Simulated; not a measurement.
# TlCl (Fm-3m): converging a phonon calculation, part 2 of 4

How do the frequencies of TlCl (Fm-3m) move with q mesh, k mesh and cutoff?

DFT LDA, scalar-relativistic, plane waves, PAW; PAW set soft_1.

So far, highest frequency on the path or at a solved wavevector (cm⁻¹): step 3 (response at finite wavevector) 167; step 4 (q mesh 2×2×2) 166. The relaxed cell has a = 6.197 Å (conventional setting).

### Step 6. Another q mesh, k-mesh 12×12×12, q mesh 6×6×6

The q mesh is changed to 6×6×6, to see how far the force constants must reach; the k mesh is 12×12×12, against 8×8×8 in the base run, so that the q mesh divides it.

Input file input.yaml:

```yaml
crystal:
  lattice:
    - [0.0, 3.0983648508, 3.0983648508]
    - [3.0983648508, 0.0, 3.0983648508]
    - [3.0983648508, 3.0983648508, 0.0]
  atoms:
    - { symbol: Tl, position: [0.0, 0.0, 0.0] }
    - { symbol: Cl, position: [0.5, 0.5, 0.5] }
kpoints:
  mp_grid: { grid: [12, 12, 12] }
hamiltonian:
  xc: lda
  pseudopotentials: { kind: paw, paw: { folder: soft_1 }, xc_functional: pbe }
scf:
  occupations: { method: fixed }
output:
  eigenvalues: true
phonons:
  method: dfpt
  qmesh: [6, 6, 6]
  temperatures: { t_max: 1000, t_step: 50 }
  qpath:
    path:
      - [[0.0, 0.0, 0.0], [0.5, 0.0, 0.5], [0.625, 0.25, 0.625]]
      - [[0.375, 0.375, 0.75], [0.0, 0.0, 0.0], [0.5, 0.5, 0.5], [0.5, 0.25, 0.75], [0.5, 0.0, 0.5]]
    npoints: 10
  non_analytic_term:
    high_frequency_dielectric_tensor: [[5.1566, 0.0, 0.0], [0.0, 5.1566, 0.0], [0.0, 0.0, 5.1566]]
    born_effective_charges:
      - { species: Tl, tensor: [[1.9265, 0.0, 0.0], [0.0, 1.9265, 0.0], [0.0, 0.0, 1.9265]] }
      - { species: Cl, tensor: [[-1.9265, 0.0, 0.0], [0.0, -1.9265, 0.0], [0.0, 0.0, -1.9265]] }
    source: "zone-centre run at this cell"
```

On the command line:

```bash
> dft run input.yaml --threads 4 --pin off --max-ram 10240MiB --backend cpu --events-out ev --progress --plain --runs-dir out
```

Numbers of over 12 decimals in the logs are rounded to 6 here.

What it wrote:

```text
[...]
Crystal: 2 atoms, lattice volume = 59.488 Å³
Basis set: ecut = 420 eV, 1211 PW (Γ), exchange–correlation on 60×60×60 points (8 copies of the dense FFT grid, shifted against one another)
Bands: 14, of which v1, the nominal top of the filled ones, is band 10 counted from 1 (9 counted from 0)
Symmetry: 48 space group operations
k-points: 72 of 1728
[...]
k-point 71: bands = [... 6 lower, 0.1982, 1.4838, 1.4838, 3.8093, 9.0349, 9.7776, 9.7776, 14.5419]
[...]
ASR residual: 1.552e-5 → 0.000e0 eV/Å²; symmetrization residual: 3.934e-6 eV/Å²
  ASR residual per site (eV/Å²): 1.55e-5 7.54e-6
  Γ frequencies (cm⁻¹): 0.00 0.00 0.00 89.53 89.53 89.53
--- Phonons (arbitrary-q DFPT): 16 irreducible q on the 6×6×6 mesh ---
[...]
interpolated dispersion: 63 rows × 6 modes
[...]
[key lines of the parts left out:]
SCF converged after 9 iterations
Free energy (F): -12194.013899 eV
Fermi energy:    5.002399 eV
```

The job ended after 9.4 min (4 threads of Intel Xeon Platinum 8488C (Sapphire Rapids), shared host; peak memory 3.2 GiB).

Frequencies (cm⁻¹) solved at each irreducible wavevector; negative means imaginary. Frequencies by wavevector, by row:

| q in reciprocal lattice units | star | mode 1 | mode 2 | mode 3 | mode 4 | mode 5 | mode 6 |
| --- | --- | --- | --- | --- | --- | --- | --- |
| 0 0 0 | 1 | 0 | 0 | 0 | 89.5 | 89.5 | 89.5 |
| 0 0 0.1667 | 8 | 22.8 | 22.8 | 33.4 | 101.5 | 101.5 | 167.5 |
| 0 0 0.3333 | 8 | 34.5 | 34.5 | 60.1 | 120.7 | 120.7 | 166.2 |
| 0 0 -0.5 | 4 | 38.1 | 38.1 | 71.1 | 128.5 | 128.5 | 164.2 |
| 0 0.1667 0.1667 | 6 | 10.1 | 10.1 | 47.8 | 90.2 | 90.2 | 158.8 |
| 0 0.1667 0.3333 | 24 | 26.6 | 30.2 | 54.6 | 100.6 | 111.4 | 152.7 |
| 0 0.1667 -0.5 | 24 | 36.7 | 39.6 | 62 | 118.9 | 119 | 151.3 |
| 0 0.1667 -0.3333 | 24 | 32.4 | 37.9 | 62.9 | 103 | 126.9 | 156.6 |
| 0 0.1667 -0.1667 | 12 | 14.8 | 33.2 | 53.7 | 90.2 | 119.6 | 162.7 |
| 0 0.3333 0.3333 | 6 | 13.8 | 13.8 | 57.3 | 85.8 | 85.8 | 123 |
| 0 0.3333 -0.5 | 24 | 28.9 | 35.5 | 40.8 | 89.5 | 95.4 | 113.1 |
| 0 0.3333 -0.3333 | 12 | 19 | 37.4 | 56.8 | 78.6 | 116.3 | 139.6 |
| 0 -0.5 -0.5 | 3 | -13 | 12.2 | 12.2 | 69.9 | 81.7 | 81.7 |
| 0.1667 0.3333 -0.5 | 24 | 18 | 38 | 57.5 | 85 | 116.5 | 141.3 |
| 0.1667 0.3333 -0.3333 | 24 | 34.3 | 36.4 | 52.5 | 95.5 | 98.8 | 142.2 |
| 0.1667 -0.5 -0.3333 | 12 | 13.3 | 16.5 | 45.8 | 74 | 80.5 | 129.5 |

### Step 7. Comparing the runs

Times are for 4 threads of Intel Xeon Platinum 8488C (Sapphire Rapids), shared host. Results by setting:

| no. | q mesh | k-mesh | lowest frequency on the path (cm⁻¹) | time | memory (GiB) |
| --- | --- | --- | --- | --- | --- |
| 1 | 2×2×2 | 8×8×8 | -13.51 | 12 s | 0.71 |
| 2 | 3×3×3 | 9×9×9 | -47.28 | 49 s | 1.1 |
| 3 | 6×6×6 | 12×12×12 | -13.00 | 9.4 min | 3.2 |

The runs together. The phonon density of states by wavenumber; read off at these points; values in 1/cm⁻¹/cell:

| wavenumber (cm⁻¹) | 2×2×2, 8×8×8 | 3×3×3, 9×9×9 | 6×6×6, 12×12×12 |
| --- | --- | --- | --- |
| -13.0 | 0 | 0.00161 | 0 |
| -7.0 | 1.0e-5 | 0.00623 | 1.4e-4 |
| -1.0 | 5.0e-5 | 0.00778 | 4.4e-4 |
| 5.0 | 2.5e-4 | 0.00869 | 0.00142 |
| 11.0 | 0.00141 | 0.0175 | 0.0089 |
| 19.0 | 0.00911 | 0.0404 | 0.0585 |
| 25.0 | 0.0278 | 0.0456 | 0.0550 |
| 31.0 | 0.0969 | 0.0608 | 0.0677 |
| 35.0 | 0.238 | 0.0941 | 0.101 |
| 37.0 | 0.185 | 0.158 | 0.165 |
| 43.0 | 0.0132 | 0.0117 | 0.0135 |
| 49.0 | 0.0267 | 0.0269 | 0.0320 |
| 55.0 | 0.0615 | 0.0391 | 0.0630 |
| 61.0 | 0.0437 | 0.0504 | 0.0474 |
| 67.0 | 0.0163 | 0.0162 | 0.0111 |
| 73.0 | 0.00298 | 0.0107 | 0.00712 |
| 81.0 | 0.00622 | 0.0176 | 0.0221 |
| 87.0 | 0.0183 | 0.0542 | 0.0425 |
| 93.0 | 0.0358 | 0.0634 | 0.0579 |
| 99.0 | 0.0584 | 0.0425 | 0.0396 |
| 105.0 | 0.0945 | 0.0379 | 0.0369 |
| 111.0 | 0.0748 | 0.0366 | 0.0381 |
| 117.0 | 0.0644 | 0.0377 | 0.0420 |
| 123.0 | 0.0355 | 0.0410 | 0.052 |
| 129.0 | 0.0129 | 0.0242 | 0.00992 |
| 135.0 | 0.0134 | 0.0125 | 0.0153 |
| 143.0 | 0.0149 | 0.0223 | 0.0242 |
| 149.0 | 0.0163 | 0.0185 | 0.0231 |
| 155.0 | 0.0183 | 0.0192 | 0.0244 |
| 161.0 | 0.0211 | 0.0238 | 0.0265 |
| 167.0 | 5.3e-4 | 0.0399 | 0.0163 |

The partial phonon density of states, Cl has structure finer than the step of the table below, so its rows give means over 5 cm⁻¹, whole bins alone (the curve runs from -10 to 181 cm⁻¹). Peaks (cm⁻¹: height): 2×2×2, 8×8×8 108.0: 0.0833; 3×3×3, 9×9×9 18.9: 0.00941, 91.1: 0.0523, 121.2: 0.0417, 165.7: 0.0347; 6×6×6, 12×12×12 20.1: 0.0125, 92.3: 0.0467, 122.4: 0.0521, 140.5: 0.0263.

The runs together, line Cl. The partial phonon density of states, Cl by wavenumber; means over each step; values in 1/cm⁻¹/cell:

| wavenumber (cm⁻¹) | 2×2×2, 8×8×8 | 3×3×3, 9×9×9 | 6×6×6, 12×12×12 |
| --- | --- | --- | --- |
| -5 | 2.1e-6 | 7.6e-4 | 4.8e-4 |
| 0 | 9.5e-5 | 6.2e-4 | 2.3e-4 |
| 5 | 2.7e-4 | 0.00169 | 2.6e-4 |
| 10 | 2.7e-4 | 0.00378 | 0.00179 |
| 15 | 7.9e-4 | 0.00660 | 0.00662 |
| 20 | 0.00208 | 0.00841 | 0.0118 |
| 25 | 0.00419 | 0.00618 | 0.00875 |
| 30 | 0.00690 | 0.00592 | 0.00548 |
| 35 | 0.00852 | 0.00394 | 0.00543 |
| 40 | 0.00423 | 0.00214 | 0.00231 |
| 45 | 0.00159 | 0.00132 | 0.00152 |
| 50 | 0.00182 | 0.00165 | 0.00229 |
| 55 | 0.00195 | 0.00207 | 0.00303 |
| 60 | 0.00120 | 0.00180 | 0.00214 |
| 65 | 4.0e-4 | 9.1e-4 | 8.2e-4 |
| 70 | 8.4e-4 | 0.00263 | 0.00191 |
| 75 | 0.00255 | 0.00670 | 0.00677 |
| 80 | 0.00532 | 0.0124 | 0.0167 |
| 85 | 0.0121 | 0.0325 | 0.0312 |
| 90 | 0.0233 | 0.0505 | 0.0421 |
| 95 | 0.0417 | 0.0440 | 0.0387 |
| 100 | 0.0587 | 0.0378 | 0.0350 |
| 105 | 0.0777 | 0.0344 | 0.0333 |
| 110 | 0.0775 | 0.0347 | 0.0358 |
| 115 | 0.0624 | 0.0350 | 0.0373 |
| 120 | 0.0539 | 0.0400 | 0.0465 |
| 125 | 0.0273 | 0.0366 | 0.0464 |
| 130 | 0.0164 | 0.0223 | 0.0183 |
| 135 | 0.0132 | 0.0137 | 0.0157 |
| 140 | 0.0127 | 0.0196 | 0.0246 |
| 145 | 0.0166 | 0.0189 | 0.0231 |
| 150 | 0.0142 | 0.0192 | 0.0227 |
| 155 | 0.0186 | 0.0183 | 0.0234 |
| 160 | 0.0183 | 0.0231 | 0.0245 |
| 165 | 0.0118 | 0.0315 | 0.0192 |
| 170 | 9.2e-4 | 0.0105 | 0.00391 |
| 175 | 2.0e-6 | 2.2e-4 | 4.2e-5 |

### Step 8. Another k mesh, k-mesh 2×2×2, q mesh 2×2×2

The k mesh is changed to 2×2×2 on a small fixed q mesh, to find the coarsest that serves.

input.yaml, the sections that differ from step 6:

```yaml
kpoints:
  mp_grid: { grid: [2, 2, 2] }
phonons:
  method: dfpt
  dielectric: true
  rigid_motions: translations
  qmesh: [2, 2, 2]
  temperatures: { t_max: 1000, t_step: 50 }
  qpath:
    path:
      - [[0.0, 0.0, 0.0], [0.5, 0.0, 0.5], [0.625, 0.25, 0.625]]
      - [[0.375, 0.375, 0.75], [0.0, 0.0, 0.0], [0.5, 0.5, 0.5], [0.5, 0.25, 0.75], [0.5, 0.0, 0.5]]
    npoints: 10
# crystal, hamiltonian, scf, output: as in step 6
```

What it wrote:

```text
[...]
Crystal: 2 atoms, lattice volume = 59.488 Å³
Basis set: ecut = 420 eV, 1211 PW (Γ), exchange–correlation on 60×60×60 points (8 copies of the dense FFT grid, shifted against one another)
Bands: 14, of which v1, the nominal top of the filled ones, is band 10 counted from 1 (9 counted from 0)
Symmetry: 48 space group operations
k-points: 4 of 8 (irreducible under 8 space group operations)
[...]
SCF iter   1: F=—  HF=-12194.196677 eV  |F-HF|=—  |Δ(HF+E_count)|=         —  Δρ=3.60e-2  dr2=1.39e0  ethr=3.10e-3  ⟨swp⟩=4.5  Hψ=275  notcnv=0  defer=1
[...]
SCF iter   8: F=-12193.656301 eV  HF=-12193.656301 eV  |F-HF|=1.46e-11  |Δ(HF+E_count)|=  3.07e-10  Δρ=1.50e-7  dr2=2.38e-11  ethr=1.00e-12  ⟨swp⟩=8.2  Hψ=366  notcnv=0
SCF 1 converged in 8 iterations: F = -12193.656301 eV  dr2 = 2.38e-11
[...]
DFPT response loops at Γ: preconditioner auto → none (the input reference at scf.mixing.eps_inf says where Resta's filter doesn't serve); β = 0.50; Broyden in place of MSR1
── the response to a field inside a basis, on 8×8×8 k-points: an SCF that follows is theirs, and a resumed run solves both again ──
Bands: 11, of which v1, the nominal top of the filled ones, is band 10 counted from 1 (9 counted from 0)
k-points: 60 of 512 (irreducible under 12 space group operations)
[...]
Eigensolver: Dense (60 Hₖ)
SCF iter   1: F=—  HF=-12194.025576 eV  |F-HF|=—  |Δ(HF+E_count)|=         —  Δρ=6.18e-3  dr2=4.44e-2  ethr=1.00e-1
[...]
SCF iter   5: F=-12194.011937 eV  HF=-12194.011937 eV  |F-HF|=2.14e-8  |Δ(HF+E_count)|=   1.72e-6  Δρ=1.50e-5  dr2=5.87e-8  ethr=4.87e-8
SCF 1 converged in 5 iterations: F = -12194.011937 eV  dr2 = 5.87e-8
[...]
WARN: field response: ε∞ stands inside a basis, on 8×8×8 points; the force constants stand on the 2×2×2 k-mesh, whose period is 7.50 times the interband length at k = (0.0000, 0.0000, -0.5000), direct gap 1.613 eV, under 14: take them and everything formed from them as unconverged, and compare with a denser kpoints.mp_grid
[...]
SCF converged after 8 iterations
Free energy (F): -12193.656301 eV
[...]
Internal energy: -12193.656301 eV  (E = F + TS)
E sigma→0 (E₀):  -12193.656301 eV
Fermi energy:    5.146641 eV
[...]
--- Band table (eV) ---
  k-point 0: bands = [... 6 lower, 0.5581, 2.7552, 2.7552, 2.7552, 11.9922, 11.9922, 11.9922, 13.4721]
  k-point 1: bands = [... 6 lower, -0.8280, 3.0166, 3.0166, 5.1466, 6.7592, 9.3401, 9.3401, 14.2048]
  k-point 2: bands = [... 6 lower, 1.0406, 1.1473, 2.1524, 2.1524, 9.9668, 10.8123, 11.2952, 11.2952]
  k-point 3: bands = [... 6 lower, 1.0406, 1.1473, 2.1524, 2.1524, 9.9668, 10.8123, 11.2952, 11.2952]
--- Phonons (Γ-DFPT): 2 representative perturbations + reference, on 4 of 8 k-points (Σ response iterations 6) ---
  k mesh reduced under 8 symmetry operations, with k and −k counted as one. Each operation leaves every solved perturbation unchanged. A smaller set is not considered because the run solves the response to a homogeneous field
  ASR residual: 1.550e-4 → 0.000e0 eV/Å²; symmetrization residual: 6.049e-6 eV/Å²
  ASR residual per site (eV/Å²): 1.33e-5 1.55e-4
  Γ frequencies (cm⁻¹): -87.64 -87.64 -87.64 0.00 0.00 0.00
  ε∞ (high-frequency dielectric tensor):
        5.157714     0.000000    -0.000000
        0.000000     5.157714    -0.000000
       -0.000000    -0.000000     5.157714
  softest optical mode at Γ: -87.64 cm⁻¹; the repairs (sum rule, projections) moved no ω² at Γ by more than (1.21 cm⁻¹)²
  Born effective charges Z* (e; rows j = field, columns β = displacement):
    site 0:
         1.92609   -0.00000   -0.00000
        -0.00000    1.92609   -0.00000
         0.00000   -0.00000    1.92609
    site 1:
        -1.92609    0.00000    0.00000
         0.00000   -1.92609    0.00000
        -0.00000    0.00000   -1.92609
  Z* charge neutrality: 1.033e-3 e pre-enforcement
  solved inside a basis spanned on kpoints, on 8×8×8 k-points, its susceptibility summed on 10×10×10: ε∞ is read to err by 1.5e-2, Z* by 1.4e-2 e (field_mesh: kpoints solves on kpoints); Z* is corrected for what the basis lacks
  optical modes at Γ without the LO–TO term, one row a degenerate level:
      ω (cm⁻¹)  modes    IR ((D/Å)²/amu)
        -87.64      3             8.4993
  optical modes at Γ + LO–TO along q̂ = [1.0000, 0.0000, 0.0000]:
      ω (cm⁻¹)  modes    IR ((D/Å)²/amu)
        -87.64      2             5.6662
        109.61      1             2.8331
  optical modes at Γ + LO–TO along q̂ = [0.0000, 1.0000, 0.0000]:
      ω (cm⁻¹)  modes    IR ((D/Å)²/amu)
        -87.64      2             5.6662
        109.61      1             2.8331
  optical modes at Γ + LO–TO along q̂ = [0.0000, 0.0000, 1.0000]:
      ω (cm⁻¹)  modes    IR ((D/Å)²/amu)
        -87.64      2             5.6662
        109.61      1             2.8331
--- Phonons (arbitrary-q DFPT): 3 irreducible q on the 2×2×2 mesh ---
[...]
interpolated dispersion: 63 rows × 6 modes
[...]
```

It took 6.2 s on 4 threads; peak memory 0.61 GiB.

The run finished; it serves as a test, and its numbers are not taken as the result.

### Step 9. Another k mesh, k-mesh 4×4×4, q mesh 2×2×2

The k mesh is changed to 4×4×4 on a small fixed q mesh, to find the coarsest that serves.

Edit input.yaml of step 8 so:

```diff
@@ -9,3 +9,3 @@
 kpoints:
-  mp_grid: { grid: [2, 2, 2] }
+  mp_grid: { grid: [4, 4, 4] }
 hamiltonian:
```

What it wrote:

```text
[...]
Crystal: 2 atoms, lattice volume = 59.488 Å³
Basis set: ecut = 420 eV, 1211 PW (Γ), exchange–correlation on 60×60×60 points (8 copies of the dense FFT grid, shifted against one another)
Bands: 14, of which v1, the nominal top of the filled ones, is band 10 counted from 1 (9 counted from 0)
Symmetry: 48 space group operations
k-points: 13 of 64 (irreducible under 8 space group operations, time reversal used)
[...]
SCF iter   1: F=—  HF=-12194.701249 eV  |F-HF|=—  |Δ(HF+E_count)|=         —  Δρ=4.16e-2  dr2=1.98e0  ethr=3.10e-3  ⟨swp⟩=4.6  Hψ=891  notcnv=0  defer=12
[...]
SCF iter   8: F=-12194.007321 eV  HF=-12194.007321 eV  |F-HF|=3.27e-11  |Δ(HF+E_count)|=   5.91e-9  Δρ=2.79e-7  dr2=4.27e-11  ethr=1.00e-12  ⟨swp⟩=8.8  Hψ=1429  notcnv=0
SCF 1 converged in 8 iterations: F = -12194.007321 eV  dr2 = 4.27e-11
[...]
Bands: 11, of which v1, the nominal top of the filled ones, is band 10 counted from 1 (9 counted from 0)
k-points: 60 of 512 (irreducible under 12 space group operations)
[...]
Eigensolver: Dense (60 Hₖ)
SCF iter   1: F=—  HF=-12194.012617 eV  |F-HF|=—  |Δ(HF+E_count)|=         —  Δρ=1.81e-4  dr2=3.04e-5  ethr=1.00e-1
[...]
SCF iter   4: F=-12194.012609 eV  HF=-12194.012609 eV  |F-HF|=3.90e-8  |Δ(HF+E_count)|=   2.62e-8  Δρ=1.18e-5  dr2=6.71e-8  ethr=2.73e-9
SCF 1 converged in 4 iterations: F = -12194.012609 eV  dr2 = 6.71e-8
[...]
SCF converged after 8 iterations
Free energy (F): -12194.007321 eV
[...]
Internal energy: -12194.007321 eV  (E = F + TS)
E sigma→0 (E₀):  -12194.007321 eV
Fermi energy:    5.006914 eV
[...]
--- Band table (eV; the first three rows and the last of 13) ---
  k-point 0: bands = [... 6 lower, 0.5431, 2.5551, 2.5551, 2.5551, 11.9924, 11.9924, 11.9924, 13.4225]
  k-point 1: bands = [... 6 lower, -0.3237, 2.6779, 2.6779, 3.7469, 8.7961, 10.3197, 10.3197, 13.2522]
  k-point 2: bands = [... 6 lower, -0.8753, 2.8138, 2.8138, 5.0069, 6.7372, 9.3303, 9.3303, 14.1664]
  k-point 12: bands = [... 6 lower, 0.2003, 1.4881, 1.4881, 3.8140, 9.0362, 9.7803, 9.7803, 14.5435]
[...]
ASR residual: 4.231e-4 → 0.000e0 eV/Å²; symmetrization residual: 5.595e-6 eV/Å²
  ASR residual per site (eV/Å²): 4.23e-4 6.81e-5
  Γ frequencies (cm⁻¹): 0.00 0.00 0.00 85.89 85.89 85.89
  ε∞ (high-frequency dielectric tensor):
        5.156194     0.000000     0.000000
        0.000000     5.156194    -0.000000
        0.000000    -0.000000     5.156194
  ε⁰ (static dielectric tensor: ions relaxed, cell fixed):
       18.929546     0.000000     0.000000
        0.000000    18.929546     0.000000
        0.000000     0.000000    18.929546
  ε⁰ − ε∞ (ionic part):
       13.773352     0.000000     0.000000
        0.000000    13.773352     0.000000
        0.000000     0.000000    13.773352
[...]
Born effective charges Z* (e; rows j = field, columns β = displacement):
    site 0:
         1.92645   -0.00000    0.00000
         0.00000    1.92645   -0.00000
         0.00000    0.00000    1.92645
    site 1:
        -1.92645    0.00000   -0.00000
        -0.00000   -1.92645    0.00000
        -0.00000   -0.00000   -1.92645
  Z* charge neutrality: 1.948e-3 e pre-enforcement
[...]
optical modes at Γ without the LO–TO term, one row a degenerate level:
      ω (cm⁻¹)  modes    IR ((D/Å)²/amu)
         85.89      3             8.5025
  optical modes at Γ + LO–TO along q̂ = [1.0000, 0.0000, 0.0000]:
      ω (cm⁻¹)  modes    IR ((D/Å)²/amu)
         85.89      2             5.6683
        164.58      1             2.8342
  optical modes at Γ + LO–TO along q̂ = [0.0000, 1.0000, 0.0000]:
      ω (cm⁻¹)  modes    IR ((D/Å)²/amu)
         85.89      2             5.6683
        164.58      1             2.8342
  optical modes at Γ + LO–TO along q̂ = [0.0000, 0.0000, 1.0000]:
      ω (cm⁻¹)  modes    IR ((D/Å)²/amu)
         85.89      2             5.6683
        164.58      1             2.8342
--- Phonons (arbitrary-q DFPT): 3 irreducible q on the 2×2×2 mesh ---
[...]
interpolated dispersion: 63 rows × 6 modes
[...]
```

The job ended after 7.7 s (4 threads; peak memory 0.57 GiB; 26 s of CPU time).

The run finished; it serves as a test, and its numbers are not taken as the result.

### Step 10. Another k mesh, k-mesh 6×6×6, q mesh 2×2×2

The k mesh is changed to 6×6×6 on a small fixed q mesh, to find the coarsest that serves.

Edit input.yaml of step 9 so:

```diff
@@ -9,3 +9,3 @@
 kpoints:
-  mp_grid: { grid: [4, 4, 4] }
+  mp_grid: { grid: [6, 6, 6] }
 hamiltonian:
```

What it wrote:

```text
[...]
Crystal: 2 atoms, lattice volume = 59.488 Å³
Basis set: ecut = 420 eV, 1211 PW (Γ), exchange–correlation on 60×60×60 points (8 copies of the dense FFT grid, shifted against one another)
Bands: 14, of which v1, the nominal top of the filled ones, is band 10 counted from 1 (9 counted from 0)
Symmetry: 48 space group operations
k-points: 30 of 216 (irreducible under 8 space group operations, time reversal used)
[...]
optical modes at Γ + LO–TO along q̂ = [0.0000, 1.0000, 0.0000]:
      ω (cm⁻¹)  modes    IR ((D/Å)²/amu)
         89.26      2             5.6691
        166.36      1             2.8346
  optical modes at Γ + LO–TO along q̂ = [0.0000, 0.0000, 1.0000]:
      ω (cm⁻¹)  modes    IR ((D/Å)²/amu)
         89.26      2             5.6691
        166.36      1             2.8346
--- Phonons (arbitrary-q DFPT): 3 irreducible q on the 2×2×2 mesh ---
[...]
interpolated dispersion: 63 rows × 6 modes
[...]
[key lines of the parts left out:]
SCF converged after 8 iterations
Free energy (F): -12194.013523 eV
Fermi energy:    5.002821 eV
```

It took 11 s on 4 threads; peak memory 0.64 GiB.

The highest optical mode at the zone centre (no LO-TO term) is 89.3 cm⁻¹, -0.2 cm⁻¹ against the base run.

The log warns of the k mesh: “the force constants stand on the 6×6×6 k-mesh, whose period is 13.17 times the interband length at k = (0.0000, 0.0000, -0.5000), direct gap 1.733 eV, under 14: take them and everything formed from them as unconverged”.

### Step 11. Another k mesh, q mesh 2×2×2

The k mesh is changed to 8×8×8 on a small fixed q mesh, to find the coarsest that serves.

Edit input.yaml of step 10 so:

```diff
@@ -9,3 +9,3 @@
 kpoints:
-  mp_grid: { grid: [6, 6, 6] }
+  mp_grid: { grid: [8, 8, 8] }
 hamiltonian:
```

What it wrote:

```text
[...]
Crystal: 2 atoms, lattice volume = 59.488 Å³
Basis set: ecut = 420 eV, 1211 PW (Γ), exchange–correlation on 60×60×60 points (8 copies of the dense FFT grid, shifted against one another)
Bands: 14, of which v1, the nominal top of the filled ones, is band 10 counted from 1 (9 counted from 0)
Symmetry: 48 space group operations
k-points: 59 of 512 (irreducible under 8 space group operations, time reversal used)
[...]
optical modes at Γ + LO–TO along q̂ = [0.0000, 1.0000, 0.0000]:
      ω (cm⁻¹)  modes    IR ((D/Å)²/amu)
         89.51      2             5.6687
        166.49      1             2.8343
  optical modes at Γ + LO–TO along q̂ = [0.0000, 0.0000, 1.0000]:
      ω (cm⁻¹)  modes    IR ((D/Å)²/amu)
         89.51      2             5.6687
        166.49      1             2.8343
--- Phonons (arbitrary-q DFPT): 3 irreducible q on the 2×2×2 mesh ---
[...]
interpolated dispersion: 63 rows × 6 modes
[...]
[key lines of the parts left out:]
SCF converged after 8 iterations
Free energy (F): -12194.013867 eV
Fermi energy:    5.002451 eV
```

Elapsed: 17 s, on 4 threads; peak memory 0.77 GiB; 61 s of CPU time.

The highest optical mode at the zone centre (no LO-TO term) is 89.5 cm⁻¹, +0.0 cm⁻¹ against the base run.

[end of part 2 of 4]

[Logs are printed without paths, hosts, clocks, repeated set-up lines and the standing remarks that a program may print on its own settings, such as how far it seeks lower states.]

[Hosts, paths, dates, database ids (printed as entryN), source tags and the programs' standing remarks are cut or masked in the printed files.]
